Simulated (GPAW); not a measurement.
Two runs on Al2O3 (Corundum).

```xyz
10
Lattice="2.3802 1.3742 4.3319 -2.3802 1.3742 4.3319 0.0000 -2.7485 4.3319" Properties=species:S:1:pos:R:3 pbc="T T T"
Al    0.0000    0.0000    4.5765
Al    0.0000    0.0000    1.9213
Al    0.0000    0.0000    8.4191
Al    0.0000    0.0000   11.0743
O    -0.9203    1.3742    7.5808
O    -0.7300   -1.4841    7.5808
O     1.6503    0.1099    7.5808
O     0.9203   -1.3742    5.4148
O     0.7300    1.4841    5.4148
O    -1.6503   -0.1099    5.4148
```

The cell and positions come from the Crystallography Open Database and are kept as given unless a step says otherwise.

The first (GPAW, G0W0 on PBE, PAW, 4×4×4 mesh, 253 bands, screening to 120 eV, Godby-Needs plasmon pole) moved the gap on the mesh from 6.23 eV to 8.78 eV.

**Question.** What gap does the second give (GPAW, G0W0 on PBE, PAW, 4×4×4 mesh, 253 bands, screening to 120 eV, full frequency, Hilbert transform)?

8.81 eV, that is +0.03 eV from the first. These two treatments agree here; that need not hold for other pole counts or grids.

These stock PAW sets were not made for GW.

In the G0W0 run levels were corrected at 1 k point alone, so a gap called «on the mesh» is the least over those, and an edge elsewhere would be missed.

Wall times in the study that this comes from, which may hold more runs than are used here (GPAW, PBE, Al2O3, 10 atoms, cutoff 600 eV), all on 8 MPI ranks of Arm Neoverse V2, shared host:

| run | k-mesh | bands | screening cutoff | frequencies | wall time |
| --- | --- | --- | --- | --- | --- |
| SCF | 6×6×6 | – | – | – | 26 s |
| states at fixed density | 4×4×4 | 556 | – | – | 54 s |
| G0W0 | 4×4×4 | 253 | 120 eV | plasmon pole | 4 min |
| G0W0 | 4×4×4 | 253 | 120 eV | full frequency | 5.8 min |

Each time is that of one step. Some steps read the files of earlier runs, which need not all be listed here.

[Paths, hosts, dates, memory and timing lines, banners, echoed tables and standing remarks are left out of the program output.]

[Logs are printed without paths, hosts, clocks, repeated set-up lines and the standing remarks that a program may print on its own settings, such as how far it seeks lower states.]

[Runs of the session that timed out or met a known fault of the program may be left out.]

[Hosts, paths, dates, database ids (printed as entryN), source tags and the programs' standing remarks are cut or masked in the printed files.]
